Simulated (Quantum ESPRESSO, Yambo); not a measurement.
FeS2 (Marcasite), treated twice.

The database entry behind the starting cell differs from later determinations by our own check (an axis about 0.6 % short against later determinations), so it need not match the best structure at ambient conditions.

Symmetry: Pnnm, No. 58, orthorhombic system. Conventional cell: a = 4.440 Å, b = 5.390 Å, c = 3.370 Å, α = 90.00°, β = 90.00°, γ = 90.00°. Nearest to Fe lie 6 S at 2.21 to 2.24 Å. Nearest to S lie 3 Fe at 2.21 to 2.24 Å and 1 S at 2.25 Å. Farther neighbours and most contacts between anions are not listed.

```
Fe S
1.0
     4.44000    0.00000    0.00000
     0.00000    5.39000    0.00000
     0.00000    0.00000    3.37000
Fe S
2 4
Direct
  0.00000 0.00000 0.00000
  0.50000 0.50000 0.50000
  0.20300 0.37500 0.00000
  0.29700 0.87500 0.50000
  0.79700 0.62500 0.00000
  0.70300 0.12500 0.50000
```

The cell and positions come from the Crystallography Open Database and are kept as given unless a step says otherwise.

The first (Yambo, G0W0 on PBE, norm-conserving files, 4×2×4 mesh, 165 bands, screening to 136.1 eV, Godby-Needs plasmon pole) moved the gap on the mesh from 0.83 eV to 0.42 eV.

What gap does the second give (Yambo, G0W0 on PBE, norm-conserving files, 4×2×4 mesh, 364 bands, screening to 204.1 eV, Godby-Needs plasmon pole)?

0.33 eV, that is −0.10 eV from the first. More bands and a higher cutoff deepen the correlation part, unequally for the two edges.

In the G0W0 run levels were corrected at 3 k points alone, so a gap called «on the mesh» is the least over those, and an edge elsewhere would be missed.

The 4×2×4 mesh is coarse for this cell, which bears on the long-range parts of exchange and screening.

Wall times in the study that this comes from, which may hold more runs than are used here (PBE, FeS2, 6 atoms, cutoff 82 Ry), all on 4 MPI ranks of Intel Xeon 6975P-C (Granite Rapids), shared host:

| program | run | k-mesh | bands | wall time |
| --- | --- | --- | --- | --- |
| Quantum ESPRESSO's pw.x | SCF | 6×4×6 | – | 83 s |
| Quantum ESPRESSO's pw.x | states at fixed density | 4×2×4 | 364 | 2.5 min |

Each time is that of one step. Some steps read the files of earlier runs, which need not all be listed here.

[Paths, hosts, dates, memory and timing lines, banners, echoed tables and standing remarks are left out of the program output.]

[Logs are printed without paths, hosts, clocks, repeated set-up lines and the standing remarks that a program may print on its own settings, such as how far it seeks lower states.]

[Runs of the session that timed out or met a known fault of the program may be left out.]

[Hosts, paths, dates, database ids (printed as entryN), source tags and the programs' standing remarks are cut or masked in the printed files.]

[This study's Quantum ESPRESSO runs used version 7.5.]
